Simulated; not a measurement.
## Tc of Be (P6_3/mmc) from its phonons

What Tc do the phonons of Be (P6_3/mmc) give, and how does it depend on μ*? The cell shown first is a relaxed one, from steps not shown here.

Program: an electronic-structure code. Level of theory: DFT PBE, scalar-relativistic, plane waves, PseudoDojo norm-conserving pseudopotentials, in the first sound run; inputs show where later runs differ. Results are calculated unless marked as measured.

## 1. The cell after earlier relaxation steps

Symmetry: P6_3/mmc, No. 194, hexagonal system. Conventional cell: a = 2.264 Å, b = 2.264 Å, c = 3.585 Å, α = 90.00°, β = 90.00°, γ = 120.00°. Be has 12 Be at 2.22 to 2.26 Å nearest.

## 2. Electron–phonon run: PseudoDojo files

The run that gives the couplings also evaluates McMillan's and Allen and Dynes's formulas and, where asked, the Eliashberg equations, over a range of μ*.

Input file input.yaml:

```yaml
crystal:
  lattice:
    - [2.2641792881, 0.0, 0.0]
    - [-1.1320896441, 1.9608367822, 0.0]
    - [0.0, 0.0, 3.5846477564]
  atoms:
    - { symbol: Be, position: [0.3333333333, 0.6666666667, 0.25] }
    - { symbol: Be, position: [0.6666666667, 0.3333333333, 0.75] }
kpoints:
  mp_grid: { grid: [12, 12, 6] }
hamiltonian:
  xc: pbe
  pseudopotentials: { kind: nc, accuracy: standard }
scf:
  occupations: { method: methfessel_paxton, width: 0.2 }
output:
  eigenvalues: true
phonons:
  method: dfpt
  qmesh: [3, 3, 2]
  temperatures: { t_max: 1000, t_step: 50 }
  qpath:
    path:
      - [[0.0, 0.0, 0.0], [0.5, 0.0, 0.0], [0.33333333, 0.33333333, 0.0], [0.0, 0.0, 0.0], [0.0, 0.0, 0.5], [0.5, 0.0, 0.5], [0.33333333, 0.33333333, 0.5], [0.0, 0.0, 0.5]]
      - [[0.5, 0.0, 0.5], [0.5, 0.0, 0.0]]
      - [[0.33333333, 0.33333333, 0.5], [0.33333333, 0.33333333, 0.0]]
    npoints: 10
  electrical_resistivity:
    mesh: [18, 18, 12]
    temperatures: [20.0, 50.0, 80.0, 100.0, 150.0, 200.0, 273.0, 300.0, 400.0, 500.0, 600.0, 800.0]
  superconductivity: { mesh: [18, 18, 12], eliashberg_equations: false }
```

Launch:

```bash
$ dft run input.yaml --threads 4 --pin off --max-ram 10240MiB --backend cpu --events-out ev --progress --plain --runs-dir out
```

Numbers of over 12 decimals in the logs are rounded to 6 here.

Log:

```text
Engine: dft, x86_64-unknown-linux-gnu
Pseudopotentials: kind: nc
Pseudopotential: Be, nc, valence charge 4, recommended cutoff 1197.300995 eV (normal), Be.nc.paw (PseudoDojo's, or run here from an input of PseudoDojo's; its table is named by hamiltonian.pseudopotentials.accuracy)
Functional definition: PBE
  parameter kappa = 0.804
  parameter beta = 0.066725
  exchange = pbe_x(kappa = kappa, mu = beta*pi^2/3)
  correlation = pbe_c(beta = beta)
Crystal: 2 atoms, lattice volume = 15.915 Å³
Basis set: ecut = 1197.300995 eV, 1461 PW (Γ), exchange–correlation on 54×54×96 points (8 copies of the dense FFT grid, shifted against one another)
Bands: 8, of which v1, the nominal top of the filled ones, is band 4 counted from 1 (3 counted from 0)
Symmetry: 24 space group operations
k-points: 76 of 864
Non-local potential: Be, projectors of the file, l = 0: 2, l = 1: 2
Initial density: superposition of atomic densities (chi_scale 0.1, normalization cell)
Initial wavefunctions: pseudopotential atomic-orbital guess
Functional: x = pbe(κ = 0.804, μ = 0.219515), c = pbe(β = 0.066725)
SCF iter   1: F=—  HF=-759.469885 eV  |F-HF|=—  |Δ(HF+E_count)|=         —  Δρ=3.88e-2  dr2=3.93e-2  ethr=3.10e-3  ⟨swp⟩=5.0  Hψ=4680  notcnv=0
preconditioner: auto → none  [insulator: Δε(μ)=0.649 eV  Ē_g=12.878 eV  σ=0.200 eV  W_gap=0.52  n_scr=2 (ndim 8)  ℏωp=18.6 eV  f_vac=0.000  D(μ)=0.20/eV (n_scr^D=0)  ε∞_Penn≈3.1]
SCF iter   2: F=—  HF=-759.463412 eV  |F-HF|=—  |Δ(HF+E_count)|=   6.47e-3  S|Δr|=    0.00e0  Δρ=1.82e-2  dr2=8.50e-3  ethr=4.91e-4  ⟨swp⟩=1.0  Hψ=1216  notcnv=0
SCF iter   3: F=—  HF=-759.461976 eV  |F-HF|=—  |Δ(HF+E_count)|=   1.44e-3  S|Δr|=    0.00e0  Δρ=2.77e-4  dr2=2.03e-6  ethr=1.06e-4  ⟨swp⟩=1.0  Hψ=608  notcnv=0
SCF iter   4: F=—  HF=-759.461974 eV  |F-HF|=—  |Δ(HF+E_count)|=   2.41e-6  S|Δr|=    0.00e0  Δρ=2.93e-5  dr2=4.05e-8  ethr=2.54e-8  ⟨swp⟩=2.0  Hψ=919  notcnv=0
SCF iter   5: F=—  HF=-759.461976 eV  |F-HF|=—  |Δ(HF+E_count)|=   2.53e-6  S|Δr|=    0.00e0  Δρ=2.52e-6  dr2=1.76e-10  ethr=5.07e-10  ⟨swp⟩=2.0  Hψ=919  notcnv=0
SCF iter   6: F=-759.461976 eV  HF=-759.461976 eV  |F-HF|=3.41e-13  |Δ(HF+E_count)|=  4.31e-11  S|Δr|=    0.00e0  Δρ=2.11e-7  dr2=1.78e-12  ethr=1.00e-12  ⟨swp⟩=5.6  Hψ=2551  notcnv=0
SCF 1 converged in 6 iterations: F = -759.461976 eV  dr2 = 1.78e-12
NSCF: frozen V_eff on 76 k-points
NSCF: frozen V_eff on 172 k-points
DFPT response loops at q = (0, 0, 0) (fractional): preconditioner auto → Kerker (q_TF=auto, 2.433 Å⁻¹) (partly filled bands, converged f_vac=0.000); β = 1.00, the filter's whole step (`scf.mixing.beta` (0.50) is not read by the response loops under this deck's `scf.mixing.preconditioner`; to damp them name `kerker` or `kerker_dos`, under which they read `scf.mixing.beta`, and type it under 1.00, their step now; both keys bind the ground state too); Broyden in place of MSR1
NSCF: frozen V_eff on 344 k-points
DFPT response loops at q = (0, 0, -0.5) (fractional): mixed as the last ones told, above
NSCF: frozen V_eff on 624 k-points
DFPT response loops at q = (0, 0.333333, 0) (fractional): mixed as the last ones told, above
NSCF: frozen V_eff on 624 k-points
DFPT response loops at q = (0, 0.333333, -0.5) (fractional): mixed as the last ones told, above
NSCF: frozen V_eff on 624 k-points
DFPT response loops at q = (0.333333, 0.333333, 0) (fractional): mixed as the last ones told, above
NSCF: frozen V_eff on 624 k-points
DFPT response loops at q = (0.333333, 0.333333, -0.5) (fractional): mixed as the last ones told, above
SCF iter   1: F=—  HF=-759.469885 eV  |F-HF|=—  |Δ(HF+E_count)|=         —  Δρ=3.88e-2  dr2=3.93e-2  ethr=3.10e-3  ⟨swp⟩=5.0  Hψ=4680  notcnv=0
SCF iter   2: F=—  HF=-759.463412 eV  |F-HF|=—  |Δ(HF+E_count)|=   6.47e-3  S|Δr|=    0.00e0  Δρ=1.82e-2  dr2=8.50e-3  ethr=4.91e-4  ⟨swp⟩=1.0  Hψ=1216  notcnv=0
SCF iter   3: F=—  HF=-759.461976 eV  |F-HF|=—  |Δ(HF+E_count)|=   1.44e-3  S|Δr|=    0.00e0  Δρ=2.77e-4  dr2=2.03e-6  ethr=1.06e-4  ⟨swp⟩=1.0  Hψ=608  notcnv=0
SCF iter   4: F=—  HF=-759.461974 eV  |F-HF|=—  |Δ(HF+E_count)|=   2.41e-6  S|Δr|=    0.00e0  Δρ=2.93e-5  dr2=4.05e-8  ethr=2.54e-8  ⟨swp⟩=2.0  Hψ=919  notcnv=0
SCF iter   5: F=—  HF=-759.461976 eV  |F-HF|=—  |Δ(HF+E_count)|=   2.53e-6  S|Δr|=    0.00e0  Δρ=2.52e-6  dr2=1.76e-10  ethr=5.07e-10  ⟨swp⟩=2.0  Hψ=919  notcnv=0
SCF iter   6: F=-759.461976 eV  HF=-759.461976 eV  |F-HF|=4.55e-13  |Δ(HF+E_count)|=  4.31e-11  S|Δr|=    0.00e0  Δρ=2.11e-7  dr2=1.78e-12  ethr=1.00e-12  ⟨swp⟩=2.9  Hψ=1344  notcnv=0
SCF 2 converged in 6 iterations: F = -759.461976 eV  dr2 = 1.78e-12
NSCF: frozen V_eff on 259 k-points
SCF converged after 6 iterations
Stability not checked: this state was not tested for a lower state beside it, because cold or Methfessel-Paxton smearing, or corrected tetrahedra, fill the levels in a way that the test cannot read (fill_not_monotonic; see scf.lower_state_search)
Free energy (F): -759.461976 eV
Harris-Foulkes:  -759.461976 eV  (|F-HF|=3.41e-13)
Internal energy: -759.460855 eV  (E = F + TS)
E sigma→0 (E₀):  -759.461696 eV
Entropy (-TS):   -0.001121 eV (-0.560 meV/atom)
Fermi energy:    9.121988 eV
--- Per-component energies (eV) ---
  E_band       = -350.263605
  E_kinetic    = 474.510348
  E_local      = -399.109131  (includes V_loc(G=0)·N_el)
  E_nonlocal   = -482.781927
  E_hartree    = 114.604433
  E_xc         = -133.430460
  E_vxc        = -172.091774  (∫ρ·V_xc dr)
  E_ewald      = -333.254118
  E_smearing   = -0.001121  (= −TS)
  E_closure    = -0.000000  (closes the sum)
  Σ components = -759.461976   (vs F -759.461976, Δ=0.00e0)
--- Band table (eV; the first three rows and the last of 76) ---
  k-point 0: bands = ["-91.2768", "-91.2501", "-2.5873", "4.2534", "9.7345", "24.7798", "24.7798", "27.5916"]
  k-point 1: bands = ["-91.2750", "-91.2519", "-2.3490", "3.0742", "11.4681", "24.9931", "24.9931", "27.5034"]
  k-point 2: bands = ["-91.2701", "-91.2568", "-1.6340", "1.1792", "15.0001", "23.7430", "25.5874", "25.5874"]
  k-point 75: bands = ["-91.2479", "-91.2479", "7.6301", "7.6301", "9.0978", "9.0978", "15.0195", "15.0195"]
--- Phonons (Γ-DFPT): 2 representative perturbations + reference (Σ response iterations 8) ---
  ASR residual: 1.713e-4 → 0.000e0 eV/Å²; symmetrization residual: 7.684e-11 eV/Å²
  ASR residual per site (eV/Å²): 1.71e-4 1.71e-4
  Γ frequencies (cm⁻¹): 0.00 0.00 0.00 463.96 463.96 654.99
--- Phonons (arbitrary-q DFPT): 6 irreducible q on the 3×3×2 mesh ---
  q = [0.0000, 0.0000, 0.0000] (star 1, of the zone-centre solve; hermiticity 1.08e-11, symmetrization 5.40e-12): -0.00 -0.00 0.00 463.96 463.96 654.99
[...]
273.00      3.8753e0              no      2.8658e0      2.8658e0      5.8942e0        4.4991e0          3.9231e0
    300.00      4.7782e0              no      3.5284e0      3.5284e0      7.2777e0        5.3993e0          4.8263e0
    400.00      8.1859e0              no      6.0104e0      6.0104e0      1.2537e1        8.7451e0          8.2327e0
    500.00      1.1493e1              no      8.4011e0      8.4011e0      1.7676e1        1.2004e1          1.1538e1
    600.00      1.4656e1              no      1.0680e1      1.0680e1      2.2608e1        1.5159e1          1.4702e1
    800.00      2.0667e1              no      1.5008e1      1.5008e1      3.1983e1        2.1220e1          2.0717e1
  mean free path at 20 K (of a tensor a third of its trace): 7722355 nm by what each carries, 4319757 by the Fermi surface alone
  mean free path at 50 K (of a tensor a third of its trace): 43361 nm by what each carries, 36882 by the Fermi surface alone
  Hall coefficient in a weak field at 50 K (a third of the trace): 7.427e-10 m³/C (as a tensor it moves by 39.1 % between the two finest meshes); by each state's relaxation time: 1.430e-9 m³/C; by a constant relaxation time: 5.831e-10 m³/C
  mean free path at 80 K (of a tensor a third of its trace): 6331 nm by what each carries, 5342 by the Fermi surface alone
  Hall coefficient in a weak field at 80 K (a third of the trace): 9.687e-10 m³/C (as a tensor it moves by 14.6 % between the two finest meshes); by each state's relaxation time: 1.101e-9 m³/C; by a constant relaxation time: 5.865e-10 m³/C
  mean free path at 100 K (of a tensor a third of its trace): 2456 nm by what each carries, 2021 by the Fermi surface alone
  Hall coefficient in a weak field at 100 K (a third of the trace): 9.908e-10 m³/C (as a tensor it moves by 11.1 % between the two finest meshes); by each state's relaxation time: 1.008e-9 m³/C; by a constant relaxation time: 5.896e-10 m³/C
  mean free path at 150 K (of a tensor a third of its trace): 461 nm by what each carries, 372 by the Fermi surface alone
  Hall coefficient in a weak field at 150 K (a third of the trace): 9.703e-10 m³/C (as a tensor it moves by 8.3 % between the two finest meshes); by each state's relaxation time: 9.320e-10 m³/C; by a constant relaxation time: 5.975e-10 m³/C
  mean free path at 200 K (of a tensor a third of its trace): 167 nm by what each carries, 137 by the Fermi surface alone
  Hall coefficient in a weak field at 200 K (a third of the trace): 9.209e-10 m³/C (as a tensor it moves by 7.5 % between the two finest meshes); by each state's relaxation time: 8.768e-10 m³/C; by a constant relaxation time: 6.025e-10 m³/C
  mean free path at 273 K (of a tensor a third of its trace): 69.3 nm by what each carries, 59.4 by the Fermi surface alone
  Hall coefficient in a weak field at 273 K (a third of the trace): 8.651e-10 m³/C (as a tensor it moves by 6.6 % between the two finest meshes); by each state's relaxation time: 8.183e-10 m³/C; by a constant relaxation time: 6.041e-10 m³/C
  mean free path at 300 K (of a tensor a third of its trace): 55.5 nm by what each carries, 48.2 by the Fermi surface alone
  Hall coefficient in a weak field at 300 K (a third of the trace): 8.500e-10 m³/C (as a tensor it moves by 6.2 % between the two finest meshes); by each state's relaxation time: 8.023e-10 m³/C; by a constant relaxation time: 6.033e-10 m³/C
  mean free path at 400 K (of a tensor a third of its trace): 31.3 nm by what each carries, 28.2 by the Fermi surface alone
  Hall coefficient in a weak field at 400 K (a third of the trace): 8.079e-10 m³/C (as a tensor it moves by 4.8 % between the two finest meshes); by each state's relaxation time: 7.590e-10 m³/C; by a constant relaxation time: 5.955e-10 m³/C
  mean free path at 500 K (of a tensor a third of its trace): 21.9 nm by what each carries, 20.1 by the Fermi surface alone
  Hall coefficient in a weak field at 500 K (a third of the trace): 7.762e-10 m³/C (as a tensor it moves by 3.8 % between the two finest meshes); by each state's relaxation time: 7.276e-10 m³/C; by a constant relaxation time: 5.829e-10 m³/C
  mean free path at 600 K (of a tensor a third of its trace): 17.0 nm by what each carries, 15.8 by the Fermi surface alone
  Hall coefficient in a weak field at 600 K (a third of the trace): 7.482e-10 m³/C (as a tensor it moves by 3.3 % between the two finest meshes); by each state's relaxation time: 7.005e-10 m³/C; by a constant relaxation time: 5.679e-10 m³/C
  mean free path at 800 K (of a tensor a third of its trace): 11.9 nm by what each carries, 11.2 by the Fermi surface alone
  Hall coefficient in a weak field at 800 K (a third of the trace): 6.955e-10 m³/C (as a tensor it moves by 4.0 % between the two finest meshes); by each state's relaxation time: 6.502e-10 m³/C; by a constant relaxation time: 5.347e-10 m³/C
  the resistivity times a path that all electrons share, by the Fermi surface of the deck's mesh alone (a third of the trace): 2.320e-15 Ω·m²
  not converged in the mesh (λ; λ_tr; the resistivity at 20 K by 97.10 %; the resistivity at 50 K by 48.41 %; the resistivity at 80 K by 8.54 %; the resistivity at 100 K by 26.10 %; the resistivity at 150 K by 38.73 %; the resistivity at 200 K by 40.07 %; the resistivity at 273 K by 39.51 %; the resistivity at 300 K by 39.20 %; the resistivity at 400 K by 38.32 %; the resistivity at 500 K by 37.96 %; the resistivity  [...]
  vibrations of 18 cells: unjudged by the run; compare a larger repeat
  the changes of the potential over all sites missed a rigid shift's by 0.00 % (the site terms' by 0.00 %)
  between the force constants' wavevectors the phonons are obtained by Fourier interpolation alone: along a vector of fewer than three repeats the shortest translation of the supercell is 7.169 Å, and under 7.500 Å the phonon self-energy is left out by default: enlarge phonons.supercell (under dfpt, phonons.qmesh)
--- Superconductivity: potentials and phonons of a 3×3×2 supercell ---
  pairing by harmonic phonons, in the closed forms alone; spin fluctuations are left out, and so is spin–orbit coupling
           mesh         λ    ħω_log (meV)  μ* declared at (meV)
       18×18×12    0.1817          59.555               63.183
          9×9×6    0.1350          59.079               62.667
  λ by the species' shares of the modes' patterns: Be 0.1817
  transition temperature on the deck's mesh (K), isotropic and anisotropic, restricted to the Fermi surface (FSR) and over the full bandwidth (FBW), and the last with the density of states resolved in a narrower window:
        μ*   McMillan   Allen–Dynes      iso. FSR      iso. FBW    aniso. FSR    aniso. FBW  narrow window
      0.08      0.001         0.001             -             -             -             -              -
      0.10      0.000         0.000             -             -             -             -              -
      0.12      0.000         0.000             -             -             -             -              -
      0.13      0.000         0.000             -             -             -             -              -
      0.14      0.000         0.000             -             -             -             -              -
      0.16      0.000         0.000             -             -             -             -              -
      0.20          -             -             -             -             -             -              -
  not judged without the Eliashberg equations: between neighbouring meshes, the two finest first, λ moves by 25.68 %
  vibrations of 18 cells: unjudged by the run; compare a larger repeat
  the changes of the potential over all sites missed a rigid shift's by 0.00 % (the site terms' by 0.00 %)
  between the force constants' wavevectors the phonons are obtained by Fourier interpolation alone: along a vector of fewer than three repeats the shortest translation of the supercell is 7.169 Å, and under 7.500 Å the phonon self-energy is left out by default: enlarge phonons.supercell (under dfpt, phonons.qmesh)
```

Wall time 41 s (4 threads of Intel Xeon Platinum 8488C (Sapphire Rapids), shared host); peak memory 0.87 GiB.

Numbers from this step:

| Item | Value |
| --- | --- |
| volume per atom | 7.957 Å³ |
| metallic on mesh | yes |
| gap on the k-mesh | 0 eV |
| zero point energy | 0.1845 eV/cell |
| share of imaginary modes in the plain interpolation between solved wavevectors | 0 |
| highest frequency, solved or plainly interpolated | 670.3 cm⁻¹ |
| Debye temperature (second moment) | 942 K |
| resistivity at 300 K | 4.778 μΩ cm, mean of the axes |
| coupling constant λ | 0.1817 |
| density of states at the Fermi level | 0.06487 states/eV a spin and cell |
| log mean phonon energy ħω_log | 59.55 meV |
| transport coupling constant λ_tr | 0.1885, 0.1885, 0.1632 (xx, yy, zz) |
| Drude plasma energy | 5.969, 5.969, 3.862 eV (xx, yy, zz) |
| resistivity times mean free path | 16.8, 16.8, 35.99 × 10⁻¹⁶ Ω m² (xx, yy, zz) |
| second-moment phonon energy ħω₂ | 63.18 meV |
| coupling λ by branch | 0.0268, 0.0244, 0.0407, 0.0351, 0.0212, 0.0336 (branches by rank of frequency) |

An empty cell: under 1 mK by a formula, or no transition down to the floor of the Eliashberg search. Transition temperatures:

```csv
μ*,McMillan Tc (K),Allen–Dynes Tc (K)
0.08,0.001,0.00101
0.1,-,-
0.12,-,-
0.13,-,-
0.14,-,-
0.16,-,-
0.2,-,-
```

(Continued in part 2 of 2.)

[Logs are printed without paths, hosts, clocks, repeated set-up lines and the standing remarks that a program may print on its own settings, such as how far it seeks lower states.]

[Hosts, paths, dates, database ids (printed as entryN), source tags and the programs' standing remarks are cut or masked in the printed files.]
